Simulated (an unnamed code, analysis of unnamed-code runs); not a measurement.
# The complex V_N-V_Al in AlN (F-43m) at charge −2, part 2 of 2

One charge state (−2) of a complex in AlN (F-43m), run in a cell of 54 host atoms with 1 N and 1 Al taken out.

unnamed code; plane-wave PAW DFT, PBE; relaxation and single points of a defect supercell at fixed charge in a uniform background.

So far: The structure; Geometry, PBE.

### Step 3. Single point on the relaxed structure

Level of this step: plane-wave PAW DFT, PBE; single point of a charged defect supercell on the structure relaxed with PBE; PAW set soft_1 (unnamed code).

The relaxed structure is kept and the sampling changed to a 2×2×2 shifted mesh. This run also reports how far each state near the gap is spread.

The sampling is now a 2×2×2 shifted mesh.

File qm2.point/input.yaml:

```yaml
crystal:
  checkpoint: "../qm2.relax_smeared.run"
  host: checkpoint
total_charge: -2
basis:
  ecutwfc: 420
  xc_grid: 2
hamiltonian:
  xc: pbe
  pseudopotentials: { kind: paw, paw: { folder: soft_1 } }
kpoints:
  mp_grid: { grid: [2, 2, 2], shift: [0.5, 0.5, 0.5] }
scf:
  occupations: { method: fermi_dirac, width: 0.01 }
  max_iter: 60
output:
  forces: true
  eigenvalues: true
  charged_corrections:
    epsilon: 4.64
    static_epsilon: 8.51
    defect_position: [0.375, 0.375, 0.541667]
  eigenstates: { localisation: true }
  populations: true
  band_densities: [{ bands: [v1, v1] }, { bands: [c1, c1] }]
  write_density: true
  write_potential: true
  volumetric_format: npy
  elf: true
checkpoint:
  read: "../qm2.relax_smeared.run"
  write: "../qm2.point.run"
  compress: false
  write_wavefunctions: false
  write_every: 100000
```

Started as:

```console
> dft run input.yaml --threads 4 --pin off --max-ram 7536MiB --backend cpu --events-out ev --progress --plain --runs-dir out
```

Numbers of over 12 decimals in the logs are rounded to 6 here.

Log:

```text
[...]
Warning: the atoms were moved onto the symmetric positions of the space group found under crystal.symmetry.tolerance 1.0e-5 (fractional; [...]
Warning: at least one further symmetry operation maps every atom of the structure, as the run holds it, onto an atom to within 2.60e-5 (fractional), and is not used: no operation is sought that the atoms, as the run holds them, miss by more than 2.00e-5, [...]
Warning: checkpoint.read: the run can stay near the saved state's solution: 37 site(s) moved relative to the saved geometry (max |Δs| = 4.661e-6 fractional); [...]
crystal.checkpoint: the structure is that of <dir>, a `relax` run, at its step 6: its result, under pbe at a charge of -2 e; 52 atoms read, 0 with a starting moment; crystal.structure_sha256 for this input is
[...]
Crystal: 52 atoms, lattice volume = 575.972 Å³
Basis set: ecut = 420 eV, 11191 PW (Γ), exchange–correlation on 128×128×128 points (8 copies of the dense FFT grid, shifted against one another)
Bands: 157, of which v1, the nominal top of the filled ones, is band 105 counted from 1 (104 counted from 0)
Symmetry: 2 space group operations
[...]
k-points: 3 of 8 (time reversal used)
[...]
SCF iter   8: F=-24006.883193 eV  HF=-24006.883194 eV  |F-HF|=3.98e-8  |Δ(HF+E_count)|=   2.20e-9  Δρ=3.57e-6  dr2=7.99e-8  ethr=4.76e-11  ⟨swp⟩=16.0  Hψ=3593  notcnv=0
SCF 1 converged in 8 iterations: F = -24006.883193 eV  dr2 = 7.99e-8
[...]
SCF converged after 8 iterations
Free energy (F): -24006.883193 eV
[...]
Internal energy: -24006.883193 eV  (E = F + TS)
E sigma→0 (E₀):  -24006.883193 eV
Fermi energy:    8.875874 eV
[...]
--- Forces (eV/Å), atoms counted from 1 ---
  atom   1  Al    -0.00694915    -0.00694915     0.01555959
  atom   2  N      0.01085867     0.01085867    -0.03503203
  [... 8 atoms left out ...]
  atom  11  Al     0.00445435     0.00581030     0.00763598
  atom  12  N     -0.20339443     0.14165123     0.20603984
  [... 4 atoms left out ...]
  atom  17  Al    -0.01143662     0.00572285    -0.00608101
  [... 5 atoms left out ...]
  atom  23  Al     0.00581030     0.00445435     0.00763598
  atom  24  N      0.14165123    -0.20339443     0.20603984
  [... 2 atoms left out ...]
  atom  27  Al     0.00675640     0.00675640     0.16847908
  atom  28  N     -0.20482943    -0.20482943    -0.14062831
  [... 2 atoms left out ...]
  atom  31  Al    -0.17048895     0.01104508    -0.01140867
  [... 7 atoms left out ...]
  atom  39  Al     0.00572285    -0.01143662    -0.00608101
  [... 3 atoms left out ...]
  atom  43  Al     0.01104508    -0.17048895    -0.01140867
  [... 9 atoms left out ...]
  max |Σ_I F_I| component: 1.00e-5 eV/Å
--- Charged-cell corrections in eV (Makov–Payne, q = -2.000 e, ε = 4.640 of the electrons, 8.510 with the ions) ---
[...]
E_corr1          = +2.154614  (monopole, q²α_M/2εL)
  F Makov-Payne    = n/a  (the rows are of the electrons' constant alone; dft place-levels tells what screens the charge)
[...]
--- Band table (eV) ---
[...]
[... further k-points left out ...]
--- Löwdin populations: 52 sites ---
  site symbol       q [e]
     0     Al      1.9732
     1      N      6.0102
  [... 8 atoms left out ...]
    10     Al      1.9800
    11      N      6.0496
  [... 4 atoms left out ...]
    16     Al      1.9802
  [... 5 atoms left out ...]
    22     Al      1.9800
    23      N      6.0496
  [... 2 atoms left out ...]
    26     Al      2.2021
    27      N      6.0492
  [... 2 atoms left out ...]
    30     Al      2.2019
  [... 7 atoms left out ...]
    38     Al      1.9802
  [... 3 atoms left out ...]
    42     Al      2.2019
  [... 9 atoms left out ...]
  spilling = 0.007817 (of n_electrons = 210.000000)
--- Band densities, each state counted as filled ---
  window                                       electrons  max residual (eV)  cut levels
  bands: [v1, v1]                               2.000000             3.2e-9           0
  bands: [c1, c1]                               2.000000             2.7e-5           0
```

Wall time 27 s (4 threads of Arm Neoverse V1, shared host); peak memory 1.5 GiB.

Under PBE at a 2×2×2 shifted mesh the largest force component on this structure is 0.21 eV/Å, so it isn't at rest in these settings.

From eigenstates.tsv, first k-point; energies on the run's zero. The participation number counts the atoms that a state is spread over, of 52; bands count from 0.

| spin | band | energy (eV) | occupation | participation | largest share on | share |
| --- | --- | --- | --- | --- | --- | --- |
| both | 99 | 6.153 | 2.00 | 15.5 | N28 | 0.20 |
| both | 100 | 6.242 | 2.00 | 11.1 | N28 | 0.24 |
| both | 101 | 6.432 | 2.00 | 7.6 | N28 | 0.21 |
| both | 102 | 6.914 | 2.00 | 11.3 | Al31 | 0.16 |
| both | 103 | 7.666 | 2.00 | 3.8 | N28 | 0.49 |
| both | 104 | 7.814 | 2.00 | 3.8 | N12 | 0.35 |
| both | 105 | 10.247 | 0.00 | 17.7 | Al27 | 0.12 |
| both | 106 | 10.573 | 0.00 | 20.7 | Al27 | 0.12 |
| both | 107 | 10.707 | 0.00 | 46.1 | Al3 | 0.03 |
| both | 108 | 10.836 | 0.00 | 43.2 | N50 | 0.05 |
| both | 109 | 10.925 | 0.00 | 36.7 | Al31 | 0.07 |

Under PBE at the first k-point of a 2×2×2 shifted mesh, the highest filled state is spread over 4 of 52 atoms, and the lowest empty one, 2.43 eV above it, is spread over 18 of 52 atoms.

Löwdin populations of the atoms near the centre, and their excess over far atoms of the same element, which can also hold differences between inequivalent host sites (the log counts sites from 0):

| atom | distance from the centre (Å) | electrons | excess |
| --- | --- | --- | --- |
| Al27 | 2.35 | 2.202 | 0.228 |
| Al31 | 2.36 | 2.202 | 0.227 |
| Al43 | 2.36 | 2.202 | 0.227 |
| N12 | 2.57 | 6.050 | 0.039 |
| N24 | 2.57 | 6.050 | 0.039 |
| N28 | 2.58 | 6.049 | 0.039 |
| Al11 | 3.22 | 1.980 | 0.006 |
| Al23 | 3.22 | 1.980 | 0.006 |

Smooth density of the highest filled band in the ac plane at fractional y = 0.375, through the centre, with atoms of Al and N within 0.45 Å of it.

Values in Å⁻³, 13 rows by 16 columns, each cell a mean:
```
0.00 0.00 0.00 0.00 0.00 0.00 0.00 0.00 0.00 0.00 0.00 0.00 0.00 0.00 0.00 0.01
0.01 0.02 0.01 0.00 0.01 0.01 0.01 0.02 0.01 0.00 0.00 0.00 0.00 0.00 0.01 0.03
0.05 0.17 0.13 0.02 0.01 0.05 0.14 0.06 0.03 0.01 0.01 0.02 0.02 0.01 0.01 0.03
0.01 0.12 0.20 0.05 0.01 0.02 0.11 0.13 0.02 0.01 0.00 0.02 0.02 0.03 0.01 0.01
0.00 0.01 0.03 0.02 0.01 0.00 0.01 0.02 0.01 0.00 0.00 0.00 0.00 0.00 0.00 0.00
0.00 0.00 0.00 0.00 0.00 0.00 0.00 0.00 0.00 0.00 0.00 0.00 0.00 0.00 0.00 0.00
0.00 0.00 0.00 0.00 0.00 0.00 0.00 0.00 0.00 0.00 0.00 0.00 0.00 0.00 0.00 0.00
0.00 0.00 0.00 0.00 0.00 0.00 0.00 0.00 0.00 0.00 0.00 0.00 0.00 0.00 0.00 0.00
0.00 0.00 0.00 0.00 0.00 0.00 0.00 0.00 0.00 0.00 0.00 0.00 0.00 0.00 0.00 0.00
0.00 0.00 0.00 0.00 0.00 0.00 0.00 0.00 0.00 0.00 0.00 0.00 0.00 0.00 0.00 0.00
0.00 0.00 0.00 0.00 0.00 0.00 0.00 0.00 0.00 0.00 0.00 0.00 0.00 0.00 0.00 0.00
0.00 0.00 0.00 0.00 0.00 0.00 0.01 0.00 0.00 0.00 0.00 0.00 0.01 0.01 0.00 0.00
0.00 0.00 0.00 0.00 0.00 0.00 0.00 0.01 0.00 0.00 0.00 0.00 0.01 0.01 0.00 0.00
```
Columns run along a (9.3 Å), rows up along c (9.3 Å). Atoms in or near the plane, at fractional coordinates: Al at (0.00, 0.99), N at (0.08, 0.08), Al at (0.00, 0.33), N at (0.09, 0.42), Al at (0.00, 0.67), N at (0.06, 0.76), Al at (0.34, 0.99), N at (0.42, 0.09), Al at (0.34, 0.33), N at (0.43, 0.76), Al at (0.67, 0.00), N at (0.75, 0.09), Al at (0.66, 0.33), N at (0.75, 0.42) and more.

Smooth density of the lowest empty band in the ac plane at fractional y = 0.375, through the centre, with atoms of Al and N within 0.45 Å of it.

Values in units of 1e-2 Å⁻³, 13 rows by 16 columns, each cell a mean:
```
0.0 0.1 0.1 0.1 0.1 0.1 0.2 0.4 0.5 0.4 0.1 0.1 0.5 0.5 0.3 0.1
0.2 0.2 0.1 0.1 0.1 0.2 0.2 0.2 0.3 0.3 0.2 0.1 0.2 0.3 0.2 0.1
0.2 0.4 0.1 0.0 0.0 0.1 0.5 0.4 0.1 0.1 0.1 0.2 0.3 0.1 0.1 0.1
0.1 0.3 0.2 0.0 0.0 0.0 0.2 0.4 0.2 0.0 0.0 0.1 0.2 0.1 0.0 0.0
0.0 0.2 0.2 0.1 0.0 0.0 0.0 0.1 0.2 0.2 0.0 0.1 0.2 0.2 0.2 0.1
0.1 0.1 0.2 0.2 0.2 0.1 0.1 0.2 0.3 0.2 0.2 0.1 0.4 0.7 0.7 0.4
0.5 0.4 0.4 0.4 0.8 0.6 0.2 0.4 0.8 0.6 0.3 0.7 0.4 0.8 1.1 0.9
0.7 0.7 1.4 0.3 1.2 2.0 1.3 0.7 1.5 1.7 0.4 1.4 1.5 0.7 0.9 0.9
0.2 0.1 0.4 0.3 0.3 1.0 2.3 1.9 1.7 1.5 0.5 0.2 0.6 0.3 0.2 0.2
0.0 0.1 0.2 0.2 0.2 0.2 0.8 1.8 1.7 1.3 0.4 0.1 0.2 0.2 0.2 0.1
0.1 0.1 0.2 0.2 0.2 0.3 0.7 0.5 0.8 0.8 0.4 0.6 0.4 0.2 0.2 0.2
0.1 0.2 0.1 0.1 0.2 0.2 0.7 1.3 0.3 0.3 0.2 1.0 0.9 0.2 0.2 0.1
0.0 0.1 0.2 0.1 0.1 0.1 0.4 0.6 0.4 0.1 0.0 0.3 0.8 0.5 0.2 0.1
```
Columns run along a (9.3 Å), rows up along c (9.3 Å). Atoms in or near the plane, at fractional coordinates: Al at (0.00, 0.99), N at (0.08, 0.08), Al at (0.00, 0.33), N at (0.09, 0.42), Al at (0.00, 0.67), N at (0.06, 0.76), Al at (0.34, 0.99), N at (0.42, 0.09), Al at (0.34, 0.33), N at (0.43, 0.76), Al at (0.67, 0.00), N at (0.75, 0.09), Al at (0.66, 0.33), N at (0.75, 0.42) and more.

Electrostatic potential energy in the ac plane at fractional y = 0.375, through the centre, with atoms of Al and N within 0.45 Å of it. With pseudopotentials it is smooth inside the atoms' cores, unlike the true potential.

Ten even steps from '_' (-28 eV) to '@' (14 eV), each cell a mean:
```
@@++++%%%%%%++++%%%%++**%%%%##++**%%**++##%%%%**++%%
**++++##%%%%##++++**++**%%%%%%##++++++==##%%%%%%**++
++++**%%%%@@%%%%**++++##%%@@@@%%##**++**##%%%%@@%%##
**++**%%@@@@@@@@%%##++++%%@@@@%%%%%%****##%%%%@@@@%%
++....**@@@@@@@@@@%%--__--##%%%%%%%%==..::##%%%%%%%%
**::__--%%@@@@@@@@@@++____++##****##==____--##******
++++====%%@@@@@@@@@@@@**==++++++++++**==..::**++++++
##++**%%@@@@@@@@@@@@@@@@%%%%**++%%##++******##++++%%
%%++**%%@@@@@@@@@@@@@@@@@@@@##++##%%**++##%%%%##++##
++++++##@@@@@@@@@@@@@@@@@@@@%%##++++++++##%%%%%%**++
**++**%%%%@@@@@@@@@@@@@@@@@@@@%%##**++**##%%%%%%%%##
##****##%%%%%%@@@@@@@@@@@@@@%%%%%%%%**++##%%%%%%%%%%
##::..--##%%%%%%%%@@@@@@@@%%%%%%%%##--__::##%%%%%%%%
##--____==##**++**##%%@@@@%%**++**##==____--##******
++++--..--**==++++++##%%%%%%++==++++++--..::**++==++
**++****####++**%%**++##%%%%++++%%##++******##++++%%
%%++**%%%%%%**++%%##++**%%%%##++**%%**++##%%%%**++##
++++++##%%%%##**++++==**%%%%%%**++++++++##%%%%%%**++
++++**##%%%%%%%%##++++##%%%%%%%%##**++**##%%%%%%%%##
##++**%%%%%%%%%%%%##++**%%%%%%%%%%%%**++##%%%%%%%%%%
##::__--%%%%%%%%%%++....++%%%%%%%%##--__::##%%%%%%%%
##--____==##****##**..__..**##****##==____--####****
++++--..==**++++++**++::::++**==++++**==..--**++==++
**++**######++**%%**++######**++####++**######++++%%
```
Columns run along a (9.3 Å; values clipped at the 3rd and 97th percentile), rows up along c (9.3 Å). Atoms in or near the plane, at fractional coordinates: Al at (0.00, 0.99), N at (0.08, 0.08), Al at (0.00, 0.33), N at (0.09, 0.42), Al at (0.00, 0.67), N at (0.06, 0.76), Al at (0.34, 0.99), N at (0.42, 0.09), Al at (0.34, 0.33), N at (0.43, 0.76), Al at (0.67, 0.00), N at (0.75, 0.09), Al at (0.66, 0.33), N at (0.75, 0.42) and more.

From the caveats of place-levels on the PBE run of this state at a 2×2×2 shifted mesh, each cut to its opening words:

- charge −2: it parts from the run at its places by a charge that spreads by about 1.4 Å along one vector (1.3 Å or more is wide), by its potential at epsilon 4.64, taken [...]
- charge −2: its alignment with the host at atomic sites is doubtful: the mean over the far sites moves by +0.0558 eV from their farther parts to their nearer, more than [...]
- charge −2: the far atoms show a dipole or second moment of the defect's charge, for which the correction takes or leaves out 0.99 eV: further moments aren't read, and the [...]
- charge −2: its displacements don't fall off away from the defect: farther atoms stand 0.017 Å off the host's places

### Step 4. Summary of results

| Quantity | Value |
| --- | --- |
| charge | −2 |
| total moment | none, the run has no spin polarisation |
| energy gained in the first finished relaxation of this state as set up | 2.44 eV, from the randomly displaced start |
| largest displacement from the ideal sites | 0.19 Å |
| atoms nearest to the centre | Al 2.35, Al 2.36, Al 2.36, N 2.57, N 2.57, N 2.58 Å |
| highest filled state at the first k-point | spread over 4 of 52 atoms |
| lowest empty state at the first k-point | 2.43 eV above it, spread over 18 of 52 atoms |

At charge −2 the cell relaxes by 2.44 eV from its start (a figure that depends in part on that start) in its first finished relaxation; after the last one (PBE) atoms stand up to 0.19 Å from the ideal sites; at the first k-point the highest filled state is spread over 4 of 52 atoms and the lowest empty one lies 2.43 eV above it. place-levels (PBE) holds charge −2 at 0 μB (lowest) and 2 μB (2.20 eV over the lowest). The energy fell by 2.435 eV from the randomly displaced start; against the sites as typed, N12 ends farthest off, by 0.19 Å, once the mean shift is taken out. Against a neutral run at the same places, place-levels reads the difference in charge as wide (1.43 Å where it is widest against the cell, wide from 1.32 Å); the carrier so read can be that of either run. What this leaves open: PBE makes the gap too small and tends to spread out bound carriers; force components of up to 0.21 eV/Å remain in a run at the final settings.

[Logs are printed without paths, hosts, clocks, repeated set-up lines and the standing remarks that a program may print on its own settings, such as how far it seeks lower states.]

[Hosts, paths, dates, database ids (printed as entryN), source tags and the programs' standing remarks are cut or masked in the printed files.]

[A defect's name tells the site on which it was built; relaxed atoms can leave that site.]

[For some hosts the program warned that the k-mesh of the response run may be too coarse for force constants and the static dielectric constant; such warnings are not shown here.]
